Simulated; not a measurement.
**Te2Pt (model structure) sheet: optical absorption**

Wanted: the polarisability per area and the absorbance of a Te2Pt (model structure) sheet. The cell was made here by substitution or stacking, whether or not such a phase is known.

Main program and level: unnamed code; DFT, PBE, plane-wave PAW, default files, scalar-relativistic, independent-particle optical response without local fields.

Report form: the programs' logs are mostly left out.

## (1) Set-up

The cell holds 3 atoms: 1 Pt and 2 Te. Cell: a = 4.045 Å, b = 4.045 Å, c = 29.298 Å, α = 90.0°, β = 90.0°, γ = 120.0°. All Se replaced by Te in a single layer of PtSe2. Vacuum lies along c. The height across the vacuum is the one that the program set for its solve, not the one typed.

## (2) Relaxation

Spectra hang on bond lengths, so the cell is first brought to its minimum.

This step: DFT, PBE, plane-wave PAW, default files, scalar-relativistic, relaxation.

File input.yaml:

```yaml
crystal:
  lattice:
    - [4.04489787, 0.0, 0.0]
    - [-2.02244894, 3.50298431, 0.0]
    - [0.0, 0.0, 18.531]
  atoms:
    - { symbol: Pt, position: [0.33333333, 0.66666667, 0.5] }
    - { symbol: Te, position: [0.0, 0.0, 0.57417562] }
    - { symbol: Te, position: [0.66666667, 0.33333333, 0.42582438] }
  periodic: [true, true, false]
kpoints:
  mp_grid: { grid: [8, 8, 1] }
scf:
  occupations: { method: fermi_dirac, width: 0.05 }
hamiltonian:
  xc: pbe
  pseudopotentials: { kind: paw }
output:
  forces: true
  stress: true
relax:
  f_tol: 0.02
  max_steps: 50
  cell: {}
```

Run with:

```console
> dft run input.yaml --threads 4 --pin off --max-ram 8192MiB --backend cpu --events-out ev --progress --plain --runs-dir out
```

Run time: 7.3 s. Hardware: 4 threads of Arm Neoverse V2, shared host; peak memory 0.77 GiB; 27 s of CPU time.

With the open boundary the program solves in a cell lengthened to 29.3 Å along the normal; volumes below are of that cell.

The steps of the relaxation:

```
step  energy less that of the first step (eV)  largest force component (eV/Å)  volume (Å³)
   1                                   0.0000                          0.0460       415.13
   2                                   0.0007                          0.1833       409.92
   3                                  -0.0024                          0.0210       411.57
   4                                  -0.0026                          0.0077       410.69
  5*                                  -0.0024                          0.0077       410.69
```

Relaxation steps marked * repeat the geometry before them on a plane-wave basis chosen anew for their cell, so energy and pressure can jump there. Relaxation step 2 was tried and not accepted.

The run keeps the 12 symmetry operations that it works with, so distortions that break them were not tested.

```csv
cell as run,before,after,change
a (Å),4.045,4.023,-0.5 %
b (Å),4.045,4.023,-0.5 %
```

The atoms that moved most (Å, along periodic axes as changes of fractional coordinates times the final cell, across vacuum about the mean position):

| atom | dx | dy | dz | length |
| --- | --- | --- | --- | --- |
| Te2 | 0.000 | 0.000 | 0.016 | 0.016 |
| Te3 | 0.000 | 0.000 | -0.016 | 0.016 |

Final coordinates:

```cif
data_structure
_symmetry_space_group_name_H-M 'P 1'
_symmetry_Int_Tables_number 1
_cell_length_a 4.0232
_cell_length_b 4.0232
_cell_length_c 29.2982
_cell_angle_alpha 90.000
_cell_angle_beta 90.000
_cell_angle_gamma 120.000
_cell_volume 410.69
loop_
_atom_site_label
_atom_site_type_symbol
_atom_site_fract_x
_atom_site_fract_y
_atom_site_fract_z
_atom_site_occupancy
Pt1 Pt 0.33333 0.66667 0.31625 1
Te2 Te 0.00000 0.00000 0.36372 1
Te3 Te 0.66667 0.33333 0.26878 1
```

The relaxation ends with a largest force component of 0.0077 eV/Å.

## (3) Ground state and bands

The self-consistent density comes first; it also tells whether there is a gap, which decides the occupations and the need for a Drude term.

This step: DFT, PBE, plane-wave PAW, default files, scalar-relativistic, ground state.

The cell differs from the one that the last finished run ended in (c 29.298 → 17.780 Å).

File input.yaml:

```yaml
crystal:
  lattice:
    - [4.0232165229, 2.9e-09, 0.0]
    - [-2.0116082639, 3.4842077123, 0.0]
    - [0.0, 0.0, 17.78]
  atoms:
    - { symbol: Pt, position: [0.3333333333, 0.6666666667, 0.5] }
    - { symbol: Te, position: [0.0, 0.0, 0.5782213875] }
    - { symbol: Te, position: [0.6666666667, 0.3333333333, 0.4217786125] }
kpoints:
  mp_grid: { grid: [8, 8, 1] }
  band_path:
    path:
      - [0.0, 0.0, 0.0]
      - [0.5, 0.0, 0.0]
      - [0.33333333, 0.33333333, 0.0]
      - [0.0, 0.0, 0.0]
    npoints: 20
scf:
  occupations: { method: fermi_dirac, width: 0.05 }
  n_extra_bands: 7
hamiltonian:
  xc: pbe
  pseudopotentials: { kind: paw }
output:
  forces: true
  stress: true
  populations: true
  write_bands: true
```

Elapsed: 2.9 s, on 4 threads; peak memory 0.62 GiB.

Numbers from this step:

- free energy: -26484.0206 eV
- Fermi energy: 0.9008 eV
- gap by band count: 0.7905 eV
- electrons: 50
- symmetry operations: 12
- gap on the path: 0.7570 eV
- least direct gap on the path: 1.041 eV

There is a gap, 0.76 eV on the path, so no carriers' term is needed. The cell is left with forces up to 0.01 eV/Å after its relaxation.

Electronic bands along the path, in eV, zero at the Fermi level; v1 is the highest filled band, c1 the lowest empty one:

```
  point     v4     v3     v2     v1    c1    c2    c3    c4
      Γ  -2.24  -0.99  -0.36  -0.36  1.97  1.97  3.42  3.75
halfway  -3.04  -1.60  -1.08  -0.80  0.45  1.62  3.57  4.49
      M  -3.21  -2.90  -2.40  -1.96  1.31  1.71  2.81  4.67
halfway  -3.28  -3.11  -1.94  -1.92  0.86  1.17  3.60  5.67
      K  -3.40  -2.80  -2.00  -2.00  0.73  0.73  4.06  6.22
halfway  -3.16  -1.70  -1.68  -0.67  0.69  0.96  4.34  4.71
      Γ  -2.24  -0.99  -0.36  -0.36  1.97  1.97  3.42  3.75
```

## (4) Spectrum

With the density converged, the vertical transitions are summed over the zone.

This step: DFT, PBE, plane-wave PAW, default files, scalar-relativistic, independent-particle optical response without local fields.

input.yaml, the sections that differ from step 3:

```yaml
kpoints:
  mp_grid: { grid: [8, 8, 1] }
scf:
  occupations: { method: fixed }
output:
  optics:
    e_range: [0, 12]
    de: 0.05
    sigma: 0.05
    nscf_kmesh: { grid: [15, 15, 1] }
    bands: { spectra_wanted_up_to: 12 }
# crystal, hamiltonian: as in step 3
```

Wall time 26 s (4 threads); peak memory 1.1 GiB.

This step gave:

| Item | Value |
| --- | --- |
| static polarisability along x | 12.64 Å |
| onset (0.5 % absorbance, or the direct gap if higher) | 1.041 eV |
| strongest absorbance peak | 5.172 eV |
| peak absorbance | 22.56 % |
| least direct gap on the mesh | 1.041 eV |
| bands summed | 64 |
| spectra valid up to | 17.28 eV |
| program's estimate of the k-sum error in Im epsilon | 0.07 % |
| electrons in the f-sum | 23.44 |

The absorbance of the free sheet, E ∥ x or y has structure finer than the step of the table below, so its rows give means over 0.25 eV, whole bins alone (the curve runs from 0 to 12 eV). Peaks (eV: height): 1.350: 20.8, 2.300: 14.9, 2.700: 13.9, 3.450: 15.1, 4.700: 18.8, 5.150: 22.2, 5.850: 14.7.

Table of absorbance of the free sheet, E ∥ x or y by photon energy; means over each step:

photon energy (eV), absorbance of the free sheet, E ∥ x or y (%) and a bar:
```
     0.75        0.0 
     1.00        4.3 #######
     1.25       14.7 #######################
     1.50       16.1 #########################
     1.75       12.5 ####################
     2.00       10.3 ################
     2.25       12.7 ####################
     2.50       11.9 ###################
     2.75       11.4 ##################
     3.00        8.0 #############
     3.25        9.3 ###############
     3.50       10.5 #################
     3.75        5.4 ########
     4.00        4.9 ########
     4.25        5.2 ########
     4.50       10.1 ################
     4.75       16.1 #########################
     5.00       16.0 #########################
     5.25       19.1 ##############################
     5.50       14.9 #######################
     5.75       12.8 ####################
     6.00       12.2 ###################
     6.25        8.6 #############
     6.50        6.6 ##########
     6.75        5.4 #########
     7.00        6.3 ##########
     7.25        5.1 ########
     7.50        4.9 ########
     7.75        4.5 #######
     8.00        5.5 #########
     8.25        6.7 ###########
     8.50        7.9 ############
     8.75        8.4 #############
     9.00        7.7 ############
     9.25        7.9 ############
     9.50        9.0 ##############
     9.75        9.9 ################
    10.00       11.2 ##################
    10.25       10.0 ################
    10.50        8.2 #############
    10.75        8.7 ##############
    11.00        8.3 #############
    11.25        8.0 #############
    11.50        6.5 ##########
    11.75        7.5 ############
```

Im polarisability per area, E ∥ x or y against photon energy; read off at these points:

```
photon energy (eV)  Im polarisability per area, E ∥ x or y (Å)
             0.750                                           0
             1.000                                        3.62
             1.250                                        20.6
             1.350                                        31.2
             1.500                                        19.0
             1.750                                        13.0
             2.000                                        8.82
             2.250                                        11.9
             2.300                                        12.0
             2.500                                        8.40
             2.750                                        7.68
             3.000                                        4.43
             3.250                                        4.76
             3.450                                        8.19
             3.500                                        5.83
             3.750                                        1.96
             4.000                                        1.97
             4.250                                        1.89
             4.500                                        3.32
             4.650                                        7.94
             4.750                                        6.39
             5.000                                        5.93
             5.150                                        8.88
             5.250                                        6.78
             5.500                                        5.16
             5.750                                        3.84
             6.000                                        3.63
             6.250                                        2.24
             6.500                                        1.66
             6.750                                        1.32
             7.000                                        1.63
             7.250                                        1.13
             7.500                                        1.11
             7.750                                       0.912
             8.000                                        1.28
             8.250                                        1.50
             8.500                                        1.62
             8.750                                        1.64
             9.000                                        1.48
             9.250                                        1.45
             9.500                                        1.67
             9.750                                        1.74
            10.000                                        2.10
            10.250                                        1.71
            10.500                                        1.33
            10.750                                        1.39
            11.000                                        1.31
            11.250                                        1.34
            11.500                                       0.923
            11.750                                        1.10
            12.000                                        1.04
```

Re polarisability per area, E ∥ x or y against photon energy:

| photon energy (eV) | Re polarisability per area, E ∥ x or y (Å) |
| --- | --- |
| 0.0 | 12.6 |
| 0.5 | 14.0 |
| 1.0 | 29.6 |
| 1.5 | 0.920 |
| 2.0 | -0.469 |
| 2.5 | -1.91 |
| 3.0 | -1.24 |
| 3.5 | -4.35 |
| 4.0 | -0.174 |
| 4.5 | 3.56 |
| 5.0 | 1.43 |
| 5.5 | -3.03 |
| 6.0 | -2.71 |
| 6.5 | -2.58 |
| 7.0 | -1.23 |
| 7.5 | -0.956 |
| 8.0 | -0.312 |
| 8.5 | -0.481 |
| 9.0 | -0.668 |
| 9.5 | -0.379 |
| 10.0 | -0.767 |
| 10.5 | -0.948 |
| 11.0 | -0.987 |
| 11.5 | -0.890 |
| 12.0 | -1.04 |

## (5) Static response with local fields

Perturbation theory gives the static response with local fields and the functional's kernel, and it needs no empty bands.

This step: DFT, PBE, plane-wave PAW, default files, scalar-relativistic, static field response by perturbation theory with local fields.

input.yaml, the sections that differ from step 4:

```yaml
crystal:
  lattice:
    - [4.0232165229, 2.9e-09, 0.0]
    - [-2.0116082639, 3.4842077123, 0.0]
    - [0.0, 0.0, 17.78]
  atoms:
    - { symbol: Pt, position: [0.3333333333, 0.6666666667, 0.5] }
    - { symbol: Te, position: [0.0, 0.0, 0.5782213875] }
    - { symbol: Te, position: [0.6666666667, 0.3333333333, 0.4217786125] }
  periodic: [true, true, false]
dielectric: {}
# kpoints, scf, hamiltonian: as in step 4
# output: removed
```

Wall time 66 s (4 threads); peak memory 1.8 GiB.

This step gave:

* static polarisability along x: 11.76 Å

Polarisability per area with local fields (Å):

```
11.76  0.00  0.00
 0.00 11.76  0.00
 0.00  0.00  0.44
```

Diagonal elements. Born, by row:

```csv
atom,Z*xx (e),Z*yy (e),Z*zz (e)
Pt1,1.477,1.477,-0.052
Te2,-0.738,-0.738,0.026
Te3,-0.738,-0.738,0.026
```

The principal values of the polarisability per area with local fields are 0.44, 11.76 and 11.76 Å.

## (6) What came out

| Quantity | Value |
| --- | --- |
| gap on the path | 0.757 eV |
| least direct gap on the path | 1.04 eV |
| static polarisability along x | 12.6 Å |
| onset (0.5 % absorbance, or the direct gap if higher) | 1.04 eV |
| strongest absorbance peak | 5.17 eV |
| peak absorbance | 22.6 % |
| static polarisability along x (static response with local fields) | 11.8 Å |

At this level (PBE, independent particles) the Te2Pt sheet has a static in-plane polarisability of 12.64 Å (11.76 Å with local fields) and absorbs 14.5 % of green light at normal incidence. The gap is indirect (0.76 eV), so absorption without phonons can begin only at the direct gap of 1.04 eV. Lines 0.05 eV wide carry a tail of absorption under the direct gap, past the threshold already at 0.96 eV. In the base run the highest peak of the absorbance is 22.6 % of normally incident light, at 5.17 eV (E ∥ x, up to 12 eV). With local fields and the functional's kernel the static response is 11.8 against 12.6 for independent particles (-7 %). In the base spectrum excitons and phonon-assisted transitions are missing, and so are local fields; PBE gaps are as a rule too small, which pulls the onset down and the polarisability up. In the base run ε includes the program's bounded estimate of what the bands above those summed add. Spin-orbit coupling is left out although heavy atoms are present. In the base run the cell is 17.8 Å high, and the in-plane polarisability is (ε − 1) times that height over 4π; a run in another cell uses its own height.

[Logs are printed without paths, hosts, clocks, repeated set-up lines and the standing remarks that a program may print on its own settings, such as how far it seeks lower states.]

[Hosts, paths, dates, database ids (printed as entryN), source tags and the programs' standing remarks are cut or masked in the printed files.]
